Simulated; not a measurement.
# Preparing ZnO (P6_3mc) as a host crystal, part 3 of 3

Aim: the runs on the perfect crystal ZnO (P6_3mc) that a defect calculation needs first.

Plane-wave PAW DFT, r2SCAN; relaxation of the host's cell and atoms; PAW set soft_1 (the session's first sound run).

So far: The starting structure; Host cell relaxation; Primitive cell on a dense mesh; Self-consistent run; Defect free supercell relaxed from its symmetric sites.

## 6. Defect free supercell relaxed from displaced atoms

This step: plane-wave PAW DFT, r2SCAN; relaxation of the defect-free supercell from random displacements, a test of the host's stability; PAW set soft_1.

The input, pristine.rattled/input.yaml:

```yaml
crystal:
  lattice:
    - [6.4697909873, 0.0, 0.0]
    - [-3.2348954936, 5.6030033522, 0.0]
    - [0.0, 0.0, 10.4244170012]
  atoms:
    - { symbol: Zn, position: [0.3333333334, 0.1666666666, 0.250208758] }
    - { symbol: Zn, position: [0.1666666666, 0.3333333334, 0.000208758] }
    - { symbol: O, position: [0.3333333334, 0.1666666666, 0.439946242] }
    - { symbol: O, position: [0.1666666666, 0.3333333334, 0.189946242] }
    - { symbol: Zn, position: [0.3333333334, 0.1666666666, 0.750208758] }
    - { symbol: Zn, position: [0.1666666666, 0.3333333334, 0.500208758] }
    - { symbol: O, position: [0.3333333334, 0.1666666666, 0.939946242] }
    - { symbol: O, position: [0.1666666666, 0.3333333334, 0.689946242] }
    - { symbol: Zn, position: [0.3333333334, 0.6666666666, 0.250208758] }
    - { symbol: Zn, position: [0.1666666666, 0.8333333333, 0.000208758] }
    - { symbol: O, position: [0.3333333334, 0.6666666666, 0.439946242] }
    - { symbol: O, position: [0.1666666666, 0.8333333333, 0.189946242] }
    - { symbol: Zn, position: [0.3333333334, 0.6666666666, 0.750208758] }
    - { symbol: Zn, position: [0.1666666666, 0.8333333333, 0.500208758] }
    - { symbol: O, position: [0.3333333334, 0.6666666666, 0.939946242] }
    - { symbol: O, position: [0.1666666666, 0.8333333333, 0.689946242] }
    - { symbol: Zn, position: [0.8333333333, 0.1666666666, 0.250208758] }
    - { symbol: Zn, position: [0.6666666666, 0.3333333334, 0.000208758] }
    - { symbol: O, position: [0.8333333333, 0.1666666666, 0.439946242] }
    - { symbol: O, position: [0.6666666666, 0.3333333334, 0.189946242] }
    - { symbol: Zn, position: [0.8333333333, 0.1666666666, 0.750208758] }
    - { symbol: Zn, position: [0.6666666666, 0.3333333334, 0.500208758] }
    - { symbol: O, position: [0.8333333333, 0.1666666666, 0.939946242] }
    - { symbol: O, position: [0.6666666666, 0.3333333334, 0.689946242] }
    - { symbol: Zn, position: [0.8333333333, 0.6666666666, 0.250208758] }
    - { symbol: Zn, position: [0.6666666666, 0.8333333333, 0.000208758] }
    - { symbol: O, position: [0.8333333333, 0.6666666666, 0.439946242] }
    - { symbol: O, position: [0.6666666666, 0.8333333333, 0.189946242] }
    - { symbol: Zn, position: [0.8333333333, 0.6666666666, 0.750208758] }
    - { symbol: Zn, position: [0.6666666666, 0.8333333333, 0.500208758] }
    - { symbol: O, position: [0.8333333333, 0.6666666666, 0.939946242] }
    - { symbol: O, position: [0.6666666666, 0.8333333333, 0.689946242] }
basis:
  ecutwfc: 500
  xc_grid: 2
hamiltonian:
  xc: r2scan
  pseudopotentials: { kind: paw, paw: { folder: soft_1 } }
kpoints:
  mp_grid: { grid: [1, 1, 1], shift: [0.25, 0.25, 0.25] }
scf:
  occupations: { method: fermi_dirac, width: 0.01 }
  max_iter: 80
output:
  forces: true
relax:
  f_tol: 0.01
  max_steps: 120
  random_displacement: { amplitude: 0.08, seed: 9346 }
checkpoint:
  write: "../pristine.rattled.run"
  compress: false
  write_wavefunctions: false
  write_every: 100000
```

On the command line:

```sh
$ dft run input.yaml --threads 4 --pin off --max-ram 7536MiB --backend cpu --events-out ev --progress --plain --runs-dir out
```

Numbers of over 12 decimals in the logs are rounded to 6 here.

The program printed:

```text
[...]
Crystal: 32 atoms, lattice volume = 377.888 Å³
Basis set: ecut = 500 eV, 9573 PW (Γ), exchange–correlation on 96×96×160 points (8 copies of the dense FFT grid, shifted against one another)
Bands: 176, of which v1, the nominal top of the filled ones, is band 144 counted from 1 (143 counted from 0)
Symmetry: 1 space group operations
k-points: 1
[...]
SCF iter   1: F=—  HF=-62327.604885 eV  |F-HF|=—  |Δ(HF+E_count)|=         —  Δρ=1.25e-1  dr2=3.05e1  dr2_τ=6.36e-1  ethr=3.10e-3  ⟨swp⟩=6.0  Hψ=756  notcnv=0
[...]
SCF iter  10: F=-62319.649976 eV  HF=-62319.649977 eV  |F-HF|=1.57e-6  |Δ(HF+E_count)|=   2.24e-6  Δρ=2.70e-5  dr2=2.07e-6  dr2_τ=2.50e-7  ethr=8.68e-10  ⟨swp⟩=4.0  Hψ=591  notcnv=0
SCF 1 converged in 10 iterations: F = -62319.649976 eV  dr2 = 2.07e-6
[...]
relax step   1: F+E_penalty+E_count = -62319.64997564 eV  Δ(F+E_penalty+E_count) = +0.000e0 eV  max|allowed force component| = 1.714e0 eV/Å  Δτ_max = 0.0000 Å  (10 SCF iters, dr2 threshold 2.50e-6 eV, accepted)
[...]
relax step   2: F+E_penalty+E_count = -62320.24938037 eV  Δ(F+E_penalty+E_count) = -5.994e-1 eV  max|allowed force component| = 1.090e0 eV/Å  Δτ_max = 0.0466 Å  (7 SCF iters, dr2 threshold 1.00e-4 eV, accepted)
relax step   3: F+E_penalty+E_count = -62320.64638584 eV  Δ(F+E_penalty+E_count) = -3.970e-1 eV  max|allowed force component| = 3.122e-2 eV/Å  Δτ_max = 0.0724 Å  (7 SCF iters, dr2 threshold 7.42e-5 eV, accepted)
relax step   4: F+E_penalty+E_count = -62320.64638814 eV  Δ(F+E_penalty+E_count) = -2.301e-6 eV  max|allowed force component| = 3.115e-2 eV/Å  Δτ_max = 0.0000 Å  (5 SCF iters, accepted)
relax step   5: F+E_penalty+E_count = -62320.64717136 eV  Δ(F+E_penalty+E_count) = -7.832e-4 eV  max|allowed force component| = 1.849e-2 eV/Å  Δτ_max = 0.0118 Å  (7 SCF iters, accepted)
relax step   6: F+E_penalty+E_count = -62320.64215897 eV  Δ(F+E_penalty+E_count) = +5.012e-3 eV  max|allowed force component| = 5.091e-2 eV/Å  Δτ_max = 0.0174 Å  (7 SCF iters, dr2 threshold 1.20e-7 eV, rejected (line search))
SCF iter   1: F=—  HF=-62320.624919 eV  |F-HF|=—  |Δ(HF+E_count)|=         —  Δρ=3.45e-3  dr2=2.03e-2  dr2_τ=8.32e-2  ethr=7.05e-5  ⟨swp⟩=5.0  Hψ=396  notcnv=0  defer=15
[...]
SCF iter   7: F=-62320.647533 eV  HF=-62320.647533 eV  |F-HF|=6.83e-9  |Δ(HF+E_count)|=   1.88e-7  Δρ=3.12e-6  dr2=3.46e-8  dr2_τ=1.23e-9  ethr=3.47e-11  ⟨swp⟩=3.0  Hψ=708  notcnv=0
SCF 7 converged in 7 iterations: F = -62320.647533 eV  dr2 = 3.46e-8
relax step   7: F+E_penalty+E_count = -62320.64753345 eV  Δ(F+E_penalty+E_count) = -3.621e-4 eV  max|allowed force component| = 3.707e-3 eV/Å  Δτ_max = 0.0041 Å  (7 SCF iters, accepted)
[...]
SCF iter   2: F=-62320.647533 eV  HF=-62320.647533 eV  |F-HF|=3.81e-9  |Δ(HF+E_count)|=   6.60e-9  Δρ=1.95e-6  dr2=1.49e-8  dr2_τ=2.45e-10  ethr=1.20e-11  ⟨swp⟩=3.0  Hψ=439  notcnv=0
SCF 8 converged in 2 iterations: F = -62320.647533 eV  dr2 = 1.49e-8
SCF converged after 2 iterations
Free energy (F): -62320.647533 eV
[...]
Internal energy: -62320.647533 eV  (E = F + TS)
E sigma→0 (E₀):  -62320.647533 eV
Fermi energy:    8.399804 eV
[...]
--- Forces (eV/Å), atoms counted from 1 ---
  atom   1  Zn     0.00277427     0.00073518     0.00114360
  atom   2  Zn    -0.00278987    -0.00283829    -0.00042817
  atom   3  O      0.00157232     0.00069203    -0.00044083
  atom   4  O     -0.00153365     0.00157302     0.00252279
  atom   5  Zn     0.00029281     0.00069697    -0.00060170
  atom   6  Zn    -0.00331290    -0.00077609    -0.00185248
  atom   7  O     -0.00073438     0.00036935     0.00129211
  atom   8  O     -0.00009436    -0.00038822     0.00058630
  atom   9  Zn    -0.00080834    -0.00000376    -0.00090023
  atom  10  Zn    -0.00119917    -0.00151412     0.00179946
  atom  11  O      0.00114282     0.00077460     0.00056553
  atom  12  O      0.00073338     0.00043975     0.00225288
  atom  13  Zn     0.00052434     0.00037882     0.00172114
  atom  14  Zn     0.00324562    -0.00089741    -0.00171399
  atom  15  O     -0.00039559     0.00019387     0.00037565
  atom  16  O     -0.00048309    -0.00077370     0.00009501
  atom  17  Zn    -0.00011172     0.00110761     0.00113681
  atom  18  Zn     0.00006710    -0.00267319     0.00111186
  atom  19  O      0.00090946     0.00019765    -0.00155812
  atom  20  O     -0.00057543    -0.00058218     0.00244167
  atom  21  Zn     0.00111553     0.00182386    -0.00102112
  atom  22  Zn    -0.00370354     0.00133186     0.00176116
  atom  23  O      0.00023625     0.00135722     0.00273295
  atom  24  O      0.00018794     0.00000424    -0.00159718
  atom  25  Zn     0.00177518     0.00050822     0.00043305
  atom  26  Zn     0.00073833    -0.00196032    -0.00072389
  atom  27  O     -0.00085183    -0.00190339     0.00012177
  atom  28  O     -0.00033568     0.00086774     0.00268424
  atom  29  Zn     0.00195873     0.00061337     0.00067869
  atom  30  Zn    -0.00080152    -0.00191212     0.00098855
  atom  31  O      0.00086871     0.00175752     0.00086143
  atom  32  O      0.00026898    -0.00120251    -0.00231389
  max |Σ_I F_I| component: 1.42e-2 eV/Å
--- Relaxed structure (7 steps of the walk, 6 accepted, 0 SCFs on fresh bases) ---
  F+E_penalty+E_count = -62320.64753345 eV   max|allowed force component| = 3.707e-3 eV/Å
  atoms:
    - { symbol: Zn, position: [0.334673, 0.166164, 0.249619] }
    - { symbol: Zn, position: [0.164966, 0.336532, -0.000368] }
    - { symbol: O, position: [0.332130, 0.169082, 0.440154] }
    - { symbol: O, position: [0.167516, 0.333592, 0.190134] }
    - { symbol: Zn, position: [0.334759, 0.166305, 0.749659] }
    - { symbol: Zn, position: [0.164917, 0.336421, 0.499684] }
    - { symbol: O, position: [0.332216, 0.169169, 0.940153] }
    - { symbol: O, position: [0.167492, 0.333658, 0.690178] }
    - { symbol: Zn, position: [0.334712, 0.666245, 0.249674] }
    - { symbol: Zn, position: [0.164809, 0.836443, -0.000404] }
    - { symbol: O, position: [0.332054, 0.669134, 0.440182] }
    - { symbol: O, position: [0.167395, 0.833525, 0.190118] }
    - { symbol: Zn, position: [0.334711, 0.666318, 0.749613] }
    - { symbol: Zn, position: [0.164642, 0.836393, 0.499688] }
    - { symbol: O, position: [0.332190, 0.669203, 0.940133] }
    - { symbol: O, position: [0.167425, 0.833660, 0.690184] }
    - { symbol: Zn, position: [0.834777, 0.166239, 0.249622] }
    - { symbol: Zn, position: [0.664889, 0.336507, -0.000370] }
    - { symbol: O, position: [0.832220, 0.169131, 0.440160] }
    - { symbol: O, position: [0.667461, 0.333555, 0.190141] }
    - { symbol: Zn, position: [0.834740, 0.166309, 0.749668] }
    - { symbol: Zn, position: [0.664848, 0.336318, 0.499615] }
    - { symbol: O, position: [0.832241, 0.169216, 0.940153] }
    - { symbol: O, position: [0.667477, 0.333647, 0.690158] }
    - { symbol: Zn, position: [0.834659, 0.666200, 0.249632] }
    - { symbol: Zn, position: [0.664828, 0.836529, -0.000354] }
    - { symbol: O, position: [0.832054, 0.669097, 0.440157] }
    - { symbol: O, position: [0.667434, 0.833576, 0.190143] }
    - { symbol: Zn, position: [0.834639, 0.666284, 0.749634] }
    - { symbol: Zn, position: [0.664757, 0.836429, 0.499638] }
    - { symbol: O, position: [0.832111, 0.669173, 0.940144] }
    - { symbol: O, position: [0.667459, 0.833700, 0.690170] }
```

Elapsed: 29 s, on 4 threads of AMD EPYC 7B13 (Zen 3), shared host; peak memory 0.94 GiB; 1.8 min of CPU time.

Step by step:

```
step  energy less that of the first step (eV)  largest force component (eV/Å)
   1                                   0.0000                          1.7137
   2                                  -0.5994                          1.0896
   3                                  -0.9964                          0.0312
   4                                  -0.9964                          0.0312
   5                                  -0.9972                          0.0185
   6                                  -0.9922                          0.0509
   7                                  -0.9976                          0.0037
```

Relaxation step 6 was tried and not accepted.

The atoms that moved most (Å, from the sites as typed, ahead of the random displacement, the mean shift of all atoms taken out):

```
atom      dx      dy      dz  length
Zn14  -0.017   0.009  -0.004   0.020
Zn17   0.017  -0.010  -0.004   0.020
Zn26  -0.016   0.010  -0.004   0.020
 Zn1   0.016  -0.010  -0.004   0.020
Zn30  -0.017   0.010  -0.004   0.020
Zn10  -0.016   0.010  -0.005   0.020
Zn25   0.016  -0.010  -0.004   0.019
Zn18  -0.016   0.010  -0.004   0.019
```

The relaxed structure:

```xyz
32
Lattice="6.4698 0.0000 0.0000 -3.2349 5.6030 0.0000 0.0000 0.0000 10.4244" Properties=species:S:1:pos:R:3 pbc="T T T"
Zn    1.6277    0.9310    2.6021
Zn   -0.0213    1.8856   -0.0038
O     1.6019    0.9474    4.5883
O     0.0047    1.8691    1.9820
Zn    1.6278    0.9318    7.8148
Zn   -0.0213    1.8850    5.2089
O     1.6021    0.9479    9.8005
O     0.0043    1.8695    7.1947
Zn    0.0103    3.7330    2.6027
Zn   -1.6395    4.6866   -0.0042
O    -0.0163    3.7492    4.5886
O    -1.6134    4.6702    1.9819
Zn    0.0100    3.7334    7.8143
Zn   -1.6404    4.6863    5.2090
O    -0.0156    3.7495    9.8003
O    -1.6136    4.6710    7.1948
Zn    4.8631    0.9314    2.6022
Zn    3.2131    1.8854   -0.0039
O     4.8372    0.9476    4.5884
O     3.2393    1.8689    1.9821
Zn    4.8626    0.9318    7.8149
Zn    3.2135    1.8844    5.2082
O     4.8370    0.9481    9.8006
O     3.2391    1.8694    7.1945
Zn    3.2450    3.7327    2.6023
Zn    1.5952    4.6871   -0.0037
O     3.2188    3.7490    4.5884
O     1.6216    4.6705    1.9821
Zn    3.2446    3.7332    7.8145
Zn    1.5951    4.6865    5.2084
O     3.2189    3.7494    9.8005
O     1.6214    4.6712    7.1946
```

The relaxation ends 31 meV an atom lower than the displaced start, with a largest force component of 0.0037 eV/Å.

## 7. Outcome

```json
{"primitive cell vectors, lengths": "3.235, 3.235, 5.212 Å", "supercell relaxed in its symmetry less the displaced and relaxed one": "0.000 eV", "energy an atom at one point at (¼, ¼, ¼) less that on the dense mesh": "-0.054 eV"}
```

**Reading.** Step 5: First to last step the energy falls by 0.011 eV; the largest move, 0.019 Å, is that of Zn13 and 15 other atoms alike. Step 6: The energy fell by 0.998 eV from the randomly displaced start; against the sites as typed, Zn14 ends farthest off, by 0.02 Å, once the mean shift is taken out. The displaced cell ends within 0.01 eV of the symmetric one relaxed in its symmetry; both have left the space group of the host as typed, so the structure that they share lies below it at these k-points. All at zero temperature.

[Logs are printed without paths, hosts, clocks, repeated set-up lines and the standing remarks that a program may print on its own settings, such as how far it seeks lower states.]

[Hosts, paths, dates, database ids (printed as entryN), source tags and the programs' standing remarks are cut or masked in the printed files.]

[Runs of the host that timed out are not shown.]

[For some hosts the program warned that the k-mesh of the response run may be too coarse for force constants and the static dielectric constant; such warnings are not always shown.]

[The program warned that the k-mesh of a response run behind this text may be too coarse: force constants, and the static dielectric constant and all else formed from them, are not shown converged.]
